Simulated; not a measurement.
# Site preference of a vacancy of Si in glassy 74SiO2-7MgO-10SrO-10ZnO (mol %) (115 atoms)

Aim: make a vacancy of Si at several sites of glassy 74SiO2-7MgO-10SrO-10ZnO (mol %) (115 atoms), relax each, and compare their energies.

Program: an electronic-structure code. Level of theory: Kohn-Sham DFT, PBE, PAW (set soft_2), plane waves. Results are calculated unless marked as measured.

### Step 1. Set-up

The cell holds 115 atoms: 31 Si, 3 Mg, 4 Sr, 4 Zn and 73 O. Its edges and angles: a = 11.789 Å, b = 11.789 Å, c = 11.789 Å, α = 90.0°, β = 90.0°, γ = 90.0°. 115 atoms (31 Si, 3 Mg, 4 Sr, 4 Zn, 73 O) placed at random at 2.69 g/cm³, melted at 4000 K for 10 ps at fixed volume with the Morse and Coulomb pair potential with partial charges (Pedone, Malavasi, Menziani, Cormack and Segre, J. Phys. Chem. B 110, 11780 (2006)). Quenched from 4000 K to 300 K at 50 K/ps and fixed volume, held 10 ps at zero pressure.

Limits known from the start: The quench rate of 50 K/ps is orders of magnitude faster than experiment, which tends to freeze in extra defects. The network of bonds at the start is that of the classical potential that made the cell, and needn't be the one that DFT or experiment would give. The Brillouin zone is sampled at Γ only, in a cell whose shortest periodic width is 12 Å.

### Step 2. Single point at the start

A single point comes first, to see the forces before anything moves.

Input file input.yaml:

```yaml
crystal:
  lattice:
    - [11.78924, 0.0, 0.0]
    - [0.0, 11.78924, 0.0]
    - [0.0, 0.0, 11.78924]
  atoms:
    - { symbol: Si, position: [0.52798, 0.89271, 0.36446] }
    - { symbol: Si, position: [0.44498, 0.15482, 0.75078] }
    - { symbol: Si, position: [0.60992, 0.04245, 0.5756] }
    - { symbol: Si, position: [0.17619, 0.76761, 0.45982] }
    - { symbol: Si, position: [0.91736, 0.2013, 0.38444] }
    - { symbol: Si, position: [0.13078, 0.35816, 0.38734] }
    - { symbol: Si, position: [0.54774, 0.41322, 0.77224] }
    - { symbol: Si, position: [0.85278, 0.97533, 0.66598] }
    - { symbol: Si, position: [0.7992, 0.88316, 0.01291] }
    - { symbol: Si, position: [0.51179, 0.6273, 0.34516] }
    - { symbol: Si, position: [0.20942, 0.52423, 0.02692] }
    - { symbol: Si, position: [0.14357, 0.7362, 0.18859] }
    - { symbol: Si, position: [0.30394, 0.51071, 0.77945] }
    - { symbol: Si, position: [0.55756, 0.94084, 0.10594] }
    - { symbol: Si, position: [0.75685, 0.60819, 0.38097] }
    - { symbol: Si, position: [0.99787, 0.95439, 0.4384] }
    - { symbol: Si, position: [0.2136, 0.85296, 0.78224] }
    - { symbol: Si, position: [0.31606, 0.03712, 0.3615] }
    - { symbol: Si, position: [0.19199, 0.99538, 0.13298] }
    - { symbol: Si, position: [0.38028, 0.28176, 0.35228] }
    - { symbol: Si, position: [0.7422, 0.27063, 0.55739] }
    - { symbol: Si, position: [0.83086, 0.75343, 0.79974] }
    - { symbol: Si, position: [0.23675, 0.0791, 0.62498] }
    - { symbol: Si, position: [0.40031, 0.11532, 0.01046] }
    - { symbol: Si, position: [0.41388, 0.36382, 0.11021] }
    - { symbol: Si, position: [0.05155, 0.66733, 0.66993] }
    - { symbol: Si, position: [0.11955, 0.39696, 0.65282] }
    - { symbol: Si, position: [0.88249, 0.79529, 0.24534] }
    - { symbol: Si, position: [0.39283, 0.66409, 0.5697] }
    - { symbol: Si, position: [0.02417, 0.17506, 0.73398] }
    - { symbol: Si, position: [0.61068, 0.5081, 0.01182] }
    - { symbol: Mg, position: [0.00749, 0.5852, 0.39504] }
    - { symbol: Mg, position: [0.55172, 0.43905, 0.50709] }
    - { symbol: Mg, position: [0.41365, 0.68595, 0.08199] }
    - { symbol: Sr, position: [0.67619, 0.35248, 0.26328] }
    - { symbol: Sr, position: [0.89327, 0.17652, 0.09941] }
    - { symbol: Sr, position: [0.92363, 0.51663, 0.11939] }
    - { symbol: Sr, position: [0.53383, 0.80248, 0.85224] }
    - { symbol: Zn, position: [0.04114, 0.31576, 0.92482] }
    - { symbol: Zn, position: [0.63989, 0.65528, 0.63729] }
    - { symbol: Zn, position: [0.79035, 0.36504, 0.82806] }
    - { symbol: Zn, position: [0.02854, 0.02217, 0.9415] }
    - { symbol: O, position: [0.58039, 0.95635, 0.47108] }
    - { symbol: O, position: [0.30806, 0.4519, 0.08682] }
    - { symbol: O, position: [0.66107, 0.90792, 0.02286] }
    - { symbol: O, position: [0.11408, 0.47629, 0.33498] }
    - { symbol: O, position: [0.42433, 0.10983, 0.87631] }
    - { symbol: O, position: [0.02304, 0.31237, 0.71117] }
    - { symbol: O, position: [0.1899, 0.63807, 0.10641] }
    - { symbol: O, position: [0.57782, 0.48633, 0.66572] }
    - { symbol: O, position: [0.51199, 0.06847, 0.07149] }
    - { symbol: O, position: [0.98091, 0.07991, 0.39813] }
    - { symbol: O, position: [0.18129, 0.85605, 0.14558] }
    - { symbol: O, position: [0.11869, 0.13406, 0.64793] }
    - { symbol: O, position: [0.51277, 0.0618, 0.67273] }
    - { symbol: O, position: [0.07253, 0.05295, 0.09321] }
    - { symbol: O, position: [0.39415, 0.93111, 0.36118] }
    - { symbol: O, position: [0.51329, 0.27915, 0.75264] }
    - { symbol: O, position: [0.7456, 0.31149, 0.68598] }
    - { symbol: O, position: [0.269, 0.07264, 0.48986] }
    - { symbol: O, position: [0.88526, 0.34407, 0.9591] }
    - { symbol: O, position: [0.83337, 0.85916, 0.14238] }
    - { symbol: O, position: [0.8371, 0.7673, 0.93572] }
    - { symbol: O, position: [0.58241, 0.93481, 0.24094] }
    - { symbol: O, position: [0.2288, 0.95484, 0.68502] }
    - { symbol: O, position: [0.29032, 0.04263, 0.05494] }
    - { symbol: O, position: [0.53073, 0.61033, 0.98835] }
    - { symbol: O, position: [0.71994, 0.51902, 0.08967] }
    - { symbol: O, position: [0.44758, 0.62354, 0.23415] }
    - { symbol: O, position: [0.17987, 0.71823, 0.32522] }
    - { symbol: O, position: [0.93814, 0.68838, 0.7392] }
    - { symbol: O, position: [0.70192, 0.37061, 0.47299] }
    - { symbol: O, position: [0.22254, 0.03181, 0.26715] }
    - { symbol: O, position: [0.62823, 0.55956, 0.34102] }
    - { symbol: O, position: [0.15139, 0.74264, 0.72542] }
    - { symbol: O, position: [0.4626, 0.84755, 0.08434] }
    - { symbol: O, position: [0.02044, 0.28153, 0.35749] }
    - { symbol: O, position: [0.2187, 0.40865, 0.74387] }
    [... 31 atom lines left out ...]
    - { symbol: O, position: [0.53709, 0.39977, 0.06595] }
    - { symbol: O, position: [0.83208, 0.21214, 0.28665] }
    - { symbol: O, position: [0.9265, 0.93572, 0.55604] }
    - { symbol: O, position: [0.44308, 0.58921, 0.46565] }
    - { symbol: O, position: [0.05551, 0.1672, 0.86222] }
    - { symbol: O, position: [0.74507, 0.64901, 0.50835] }
kpoints:
  mp_grid: { grid: [1, 1, 1] }
hamiltonian:
  xc: pbe
scf:
  occupations: { method: fixed }
output:
  forces: true
```

The run is started by

```bash
dft run input.yaml --threads 4 --pin off --max-ram 8192MiB --backend cpu --events-out ev --progress --plain --runs-dir out
```

Numbers of over 12 decimals in the logs are rounded to 6 here.

What it wrote:

```text
[...]
Pseudopotentials: kind: paw
Pseudopotential: Si, paw, valence charge 4, recommended cutoff 420 eV (normal), Si.paw
Pseudopotential: Mg, paw, valence charge 10, recommended cutoff 420 eV (normal), Mg.paw
Pseudopotential: Sr, paw, valence charge 10, recommended cutoff 420 eV (normal), Sr.paw
Pseudopotential: Zn, paw, valence charge 12, recommended cutoff 420 eV (normal), Zn.paw
Pseudopotential: O, paw, valence charge 6, recommended cutoff 420 eV (normal), O.paw
[... 5 lines on functional and potentials left out ...]
Crystal: 115 atoms, lattice volume = 1638.541 Å³
Basis set: ecut = 420 eV, 31967 PW (Γ), exchange–correlation on 160×160×160 points (8 copies of the dense FFT grid, shifted against one another)
Bands: 455, of which v1, the nominal top of the filled ones, is band 340 counted from 1 (339 counted from 0)
Symmetry: 1 space group operations
Space group: P1 (ITA 1), of the structure as read, at distance tolerance 1.2e-4 Å
k-points: 1
[... 11 lines on functional and potentials left out ...]
Initial density: superposition of atomic densities (neutral atoms: chi_scale 0, normalization atom), corrected by the library's trained network
Initial wavefunctions: pseudopotential atomic-orbital guess
[...]
SCF iter   1: F=—  HF=-94469.237996 eV  |F-HF|=—  |Δ(HF+E_count)|=         —  Δρ=2.32e-3  dr2=1.46e-1  ethr=1.77e-3  ⟨swp⟩=6.0  Hψ=1593  notcnv=0  defer=113
preconditioner: auto → Resta (q_TF=auto, 2.356 Å⁻¹)  ε∞=3.2  [insulator: Δε(μ)=1.901 eV  Ē_g=15.712 eV  n_scr=364 (ndim 8)  ℏωp=23.4 eV  f_vac=0.171  ε∞_Penn≈3.2]
SCF iter   2: F=—  HF=-94469.231847 eV  |F-HF|=—  |Δ(HF+E_count)|=   6.15e-3  Δρ=1.26e-3  dr2=3.71e-2  ethr=2.15e-5  ⟨swp⟩=3.0  Hψ=792  notcnv=0  defer=113
SCF iter   3: F=—  HF=-94469.230900 eV  |F-HF|=—  |Δ(HF+E_count)|=   9.46e-4  Δρ=6.77e-4  dr2=1.28e-2  ethr=5.45e-6  ⟨swp⟩=3.0  Hψ=610  notcnv=0  defer=104
automatic band count: iteration 3 solves 446 bands in place of 455: the levels show a gap, and the empty bands left out lie too high to hold charge; the band table lists the bands solved (type scf.n_extra_bands for more)
SCF iter   4: F=—  HF=-94469.229266 eV  |F-HF|=—  |Δ(HF+E_count)|=   1.63e-3  Δρ=2.67e-4  dr2=1.41e-3  ethr=1.89e-6  ⟨swp⟩=3.0  Hψ=610  notcnv=0  defer=104
SCF iter   5: F=—  HF=-94469.229206 eV  |F-HF|=—  |Δ(HF+E_count)|=   5.96e-5  Δρ=1.54e-4  dr2=3.97e-4  ethr=2.08e-7  ⟨swp⟩=2.0  Hψ=675  notcnv=0  defer=104
[...]
SCF iter   9: F=—  HF=-94469.228956 eV  |F-HF|=—  |Δ(HF+E_count)|=   1.01e-6  Δρ=4.64e-6  dr2=2.61e-7  ethr=1.70e-10  ⟨swp⟩=2.0  Hψ=670  notcnv=0  defer=104
SCF iter  10: F=-94469.228956 eV  HF=-94469.228956 eV  |F-HF|=2.45e-8  |Δ(HF+E_count)|=   8.44e-9  Δρ=1.46e-6  dr2=3.35e-8  ethr=1.47e-11  ⟨swp⟩=5.0  Hψ=1470  notcnv=0
SCF 1 converged in 10 iterations: F = -94469.228956 eV  dr2 = 3.35e-8
[...]
SCF converged after 10 iterations
Free energy (F): -94469.228956 eV
Harris-Foulkes:  -94469.228956 eV  (|F-HF|=2.45e-8)
Internal energy: -94469.228956 eV  (E = F + TS)
E sigma→0 (E₀):  -94469.228956 eV
Fermi energy:    4.697144 eV
--- Per-component energies (eV) ---
[...]
Σ components = -94469.228956   (vs F -94469.228956, Δ=0.00e0)
--- Forces (eV/Å), atoms counted from 1 ---
  atom   1  Si    -0.91781357     0.80422120    -2.28746006
  atom   2  Si     1.05557880     1.71926741    -1.42476723
  atom   3  Si     0.67138135     2.09351348    -0.09600408
  atom   4  Si    -1.58908984     0.35262718    -1.59359838
[...]
atom 115  O     -0.51167492     0.16303925     0.83748734
  max |Σ_I F_I| component: 8.04e-5 eV/Å
```

Elapsed: 11 s, on 4 threads of Intel Xeon Platinum 8488C (Sapphire Rapids), shared host; peak memory 2.2 GiB; 41 s of CPU time.

The r.m.s. force at the start is 1.4 eV/Å.

### Step 3. Relaxation

With the cell held, the atoms are moved downhill towards a nearby minimum.

Input file input.yaml:

```yaml
crystal:
  lattice:
    - [11.78924, 0.0, 0.0]
    - [0.0, 11.78924, 0.0]
    - [0.0, 0.0, 11.78924]
  atoms:
    [... the 115 atom lines of step 2 ...]
kpoints:
  mp_grid: { grid: [1, 1, 1] }
hamiltonian:
  xc: pbe
scf:
  occupations: { method: fixed }
output:
  forces: true
relax:
  f_tol: 0.05
  max_steps: 120
```

What it wrote:

```text
[...]
Crystal: 115 atoms, lattice volume = 1638.541 Å³
Basis set: ecut = 420 eV, 31967 PW (Γ), exchange–correlation on 160×160×160 points (8 copies of the dense FFT grid, shifted against one another)
Bands: 455, of which v1, the nominal top of the filled ones, is band 340 counted from 1 (339 counted from 0)
Symmetry: 1 space group operations
[...]
k-points: 1
[...]
SCF iter   1: F=—  HF=-94469.237995 eV  |F-HF|=—  |Δ(HF+E_count)|=         —  Δρ=2.32e-3  dr2=1.46e-1  ethr=1.77e-3  ⟨swp⟩=6.0  Hψ=1593  notcnv=0  defer=113
[...]
SCF iter   6: F=-94469.228936 eV  HF=-94469.228942 eV  |F-HF|=5.82e-6  |Δ(HF+E_count)|=   2.94e-5  Δρ=5.21e-5  dr2=4.26e-5  ethr=9.19e-9  ⟨swp⟩=3.0  Hψ=1700  notcnv=0
SCF 1 converged in 6 iterations: F = -94469.228936 eV  dr2 = 4.26e-5
[...]
relax step   1: F+E_penalty+E_count = -94469.22893580 eV  Δ(F+E_penalty+E_count) = +0.000e0 eV  max|allowed force component| = 5.654e0 eV/Å  Δτ_max = 0.0000 Å  (6 SCF iters, dr2 threshold 6.25e-5 eV, accepted)
[... from here on, the SCF cycles and remarks between the steps are left out ...]
relax step   2: F+E_penalty+E_count = -94473.72481485 eV  Δ(F+E_penalty+E_count) = -4.496e0 eV  max|allowed force component| = 2.425e0 eV/Å  Δτ_max = 0.1949 Å  (7 SCF iters, dr2 threshold 1.00e-4 eV, accepted)
relax step   3: F+E_penalty+E_count = -94476.61691302 eV  Δ(F+E_penalty+E_count) = -2.892e0 eV  max|allowed force component| = 1.312e0 eV/Å  Δτ_max = 0.1975 Å  (8 SCF iters, dr2 threshold 1.00e-4 eV, accepted)
relax step   4: F+E_penalty+E_count = -94477.23614953 eV  Δ(F+E_penalty+E_count) = -6.192e-1 eV  max|allowed force component| = 8.014e-1 eV/Å  Δτ_max = 0.2000 Å  (6 SCF iters, dr2 threshold 1.00e-4 eV, accepted)
relax step   5: F+E_penalty+E_count = -94477.61322285 eV  Δ(F+E_penalty+E_count) = -3.771e-1 eV  max|allowed force component| = 4.860e-1 eV/Å  Δτ_max = 0.1702 Å  (7 SCF iters, dr2 threshold 1.00e-4 eV, accepted)
relax step   6: F+E_penalty+E_count = -94477.79216474 eV  Δ(F+E_penalty+E_count) = -1.789e-1 eV  max|allowed force component| = 4.855e-1 eV/Å  Δτ_max = 0.2000 Å  (7 SCF iters, dr2 threshold 8.68e-5 eV, accepted)
relax step   7: F+E_penalty+E_count = -94477.92161175 eV  Δ(F+E_penalty+E_count) = -1.294e-1 eV  max|allowed force component| = 1.727e-1 eV/Å  Δτ_max = 0.2000 Å  (6 SCF iters, dr2 threshold 8.67e-5 eV, accepted)
relax step   8: F+E_penalty+E_count = -94477.97093732 eV  Δ(F+E_penalty+E_count) = -4.933e-2 eV  max|allowed force component| = 1.623e-1 eV/Å  Δτ_max = 0.0588 Å  (8 SCF iters, dr2 threshold 3.77e-6 eV, accepted)
relax step   9: F+E_penalty+E_count = -94477.97422598 eV  Δ(F+E_penalty+E_count) = -3.289e-3 eV  max|allowed force component| = 2.962e-1 eV/Å  Δτ_max = 0.1564 Å  (9 SCF iters, dr2 threshold 3.33e-6 eV, accepted)
relax step  10: F+E_penalty+E_count = -94478.04106012 eV  Δ(F+E_penalty+E_count) = -6.683e-2 eV  max|allowed force component| = 1.418e-1 eV/Å  Δτ_max = 0.0808 Å  (6 SCF iters, dr2 threshold 7.75e-5 eV, accepted)
relax step  11: F+E_penalty+E_count = -94478.05360823 eV  Δ(F+E_penalty+E_count) = -1.255e-2 eV  max|allowed force component| = 8.375e-2 eV/Å  Δτ_max = 0.0249 Å  (6 SCF iters, dr2 threshold 4.61e-6 eV, accepted)
relax step  12: F+E_penalty+E_count = -94478.06468047 eV  Δ(F+E_penalty+E_count) = -1.107e-2 eV  max|allowed force component| = 1.039e-1 eV/Å  Δτ_max = 0.0496 Å  (9 SCF iters, accepted)
relax step  13: F+E_penalty+E_count = -94478.07286845 eV  Δ(F+E_penalty+E_count) = -8.188e-3 eV  max|allowed force component| = 8.839e-2 eV/Å  Δτ_max = 0.0328 Å  (6 SCF iters, dr2 threshold 3.77e-6 eV, accepted)
relax step  14: F+E_penalty+E_count = -94478.08253983 eV  Δ(F+E_penalty+E_count) = -9.671e-3 eV  max|allowed force component| = 7.058e-2 eV/Å  Δτ_max = 0.0612 Å  (7 SCF iters, dr2 threshold 5.65e-6 eV, accepted)
relax step  15: F+E_penalty+E_count = -94478.08867495 eV  Δ(F+E_penalty+E_count) = -6.135e-3 eV  max|allowed force component| = 6.137e-2 eV/Å  Δτ_max = 0.0548 Å  (7 SCF iters, dr2 threshold 3.18e-6 eV, accepted)
relax step  16: F+E_penalty+E_count = -94478.09492615 eV  Δ(F+E_penalty+E_count) = -6.251e-3 eV  max|allowed force component| = 6.803e-2 eV/Å  Δτ_max = 0.0618 Å  (9 SCF iters, accepted)
relax step  17: F+E_penalty+E_count = -94478.10069910 eV  Δ(F+E_penalty+E_count) = -5.773e-3 eV  max|allowed force component| = 5.980e-2 eV/Å  Δτ_max = 0.0807 Å  (7 SCF iters, dr2 threshold 3.50e-6 eV, accepted)
relax step  18: F+E_penalty+E_count = -94478.10618160 eV  Δ(F+E_penalty+E_count) = -5.483e-3 eV  max|allowed force component| = 8.645e-2 eV/Å  Δτ_max = 0.0785 Å  (7 SCF iters, dr2 threshold 2.76e-6 eV, accepted)
relax step  19: F+E_penalty+E_count = -94478.11116310 eV  Δ(F+E_penalty+E_count) = -4.981e-3 eV  max|allowed force component| = 9.405e-2 eV/Å  Δτ_max = 0.0628 Å  (6 SCF iters, dr2 threshold 5.77e-6 eV, accepted)
relax step  20: F+E_penalty+E_count = -94478.11540893 eV  Δ(F+E_penalty+E_count) = -4.246e-3 eV  max|allowed force component| = 1.069e-1 eV/Å  Δτ_max = 0.0363 Å  (6 SCF iters, dr2 threshold 8.85e-6 eV, accepted)
relax step  21: F+E_penalty+E_count = -94478.11458152 eV  Δ(F+E_penalty+E_count) = +8.274e-4 eV  max|allowed force component| = 2.782e-1 eV/Å  Δτ_max = 0.0797 Å  (6 SCF iters, dr2 threshold 1.14e-5 eV, rejected (line search))
relax step  22: F+E_penalty+E_count = -94478.12148087 eV  Δ(F+E_penalty+E_count) = -6.072e-3 eV  max|allowed force component| = 4.617e-2 eV/Å  Δτ_max = 0.0386 Å  (8 SCF iters, accepted)
SCF converged after 8 iterations
Free energy (F): -94478.121481 eV
[...]
Internal energy: -94478.121481 eV  (E = F + TS)
E sigma→0 (E₀):  -94478.121481 eV
Fermi energy:    4.016601 eV
[...]
--- Forces (eV/Å), atoms counted from 1 ---
  atom   1  Si    -0.00154546     0.00729756     0.00544625
  atom   2  Si     0.00157014    -0.00170776     0.00122875
  atom   3  Si    -0.00040028     0.00546184     0.00444857
  atom   4  Si     0.00586217     0.00539787     0.01283178
  atom   5  Si     0.03123521     0.00303141    -0.00514328
  atom   6  Si     0.00432424    -0.02787313    -0.02770965
  atom   7  Si    -0.01139505    -0.00214177    -0.00464723
  atom   8  Si    -0.00644806     0.00297701     0.00388057
  atom   9  Si    -0.00052861     0.00089006    -0.00980650
  atom  10  Si     0.00471071    -0.00127431     0.00111455
  atom  11  Si    -0.00588877    -0.01275133    -0.00674988
  atom  12  Si     0.01556764    -0.00230291    -0.00932651
  atom  13  Si    -0.00037013     0.00183734     0.00048460
  atom  14  Si    -0.01008692     0.00082188     0.00635911
[...]
atom 114  O     -0.00272838     0.01681231     0.00351347
  atom 115  O     -0.00351650     0.00317250    -0.00645735
  max |Σ_I F_I| component: 1.64e-4 eV/Å
--- Relaxed structure (22 steps of the walk, 21 accepted, 0 SCFs on fresh bases) ---
  F+E_penalty+E_count = -94478.12148087 eV   max|allowed force component| = 4.617e-2 eV/Å
  atoms:
    - { symbol: Si, position: [0.529620, 0.909866, 0.361586] }
    - { symbol: Si, position: [0.453499, 0.151843, 0.755249] }
    - { symbol: Si, position: [0.617694, 0.055217, 0.578930] }
    - { symbol: Si, position: [0.160746, 0.759789, 0.455049] }
[...]
- { symbol: O, position: [0.751023, 0.656358, 0.500622] }
```

It took 3.1 min on 4 threads; peak memory 2.2 GiB; 12 min of CPU time.

The relaxation converged after 22 steps, 8.89 eV below its start, with a largest force component of 0.046 eV/Å.

[end of part 1 of 3]

[Logs are printed without paths, hosts, clocks, repeated set-up lines and the standing remarks that a program may print on its own settings, such as how far it seeks lower states.]

[Hosts, paths, dates, database ids (printed as entryN), source tags and the programs' standing remarks are cut or masked in the printed files.]
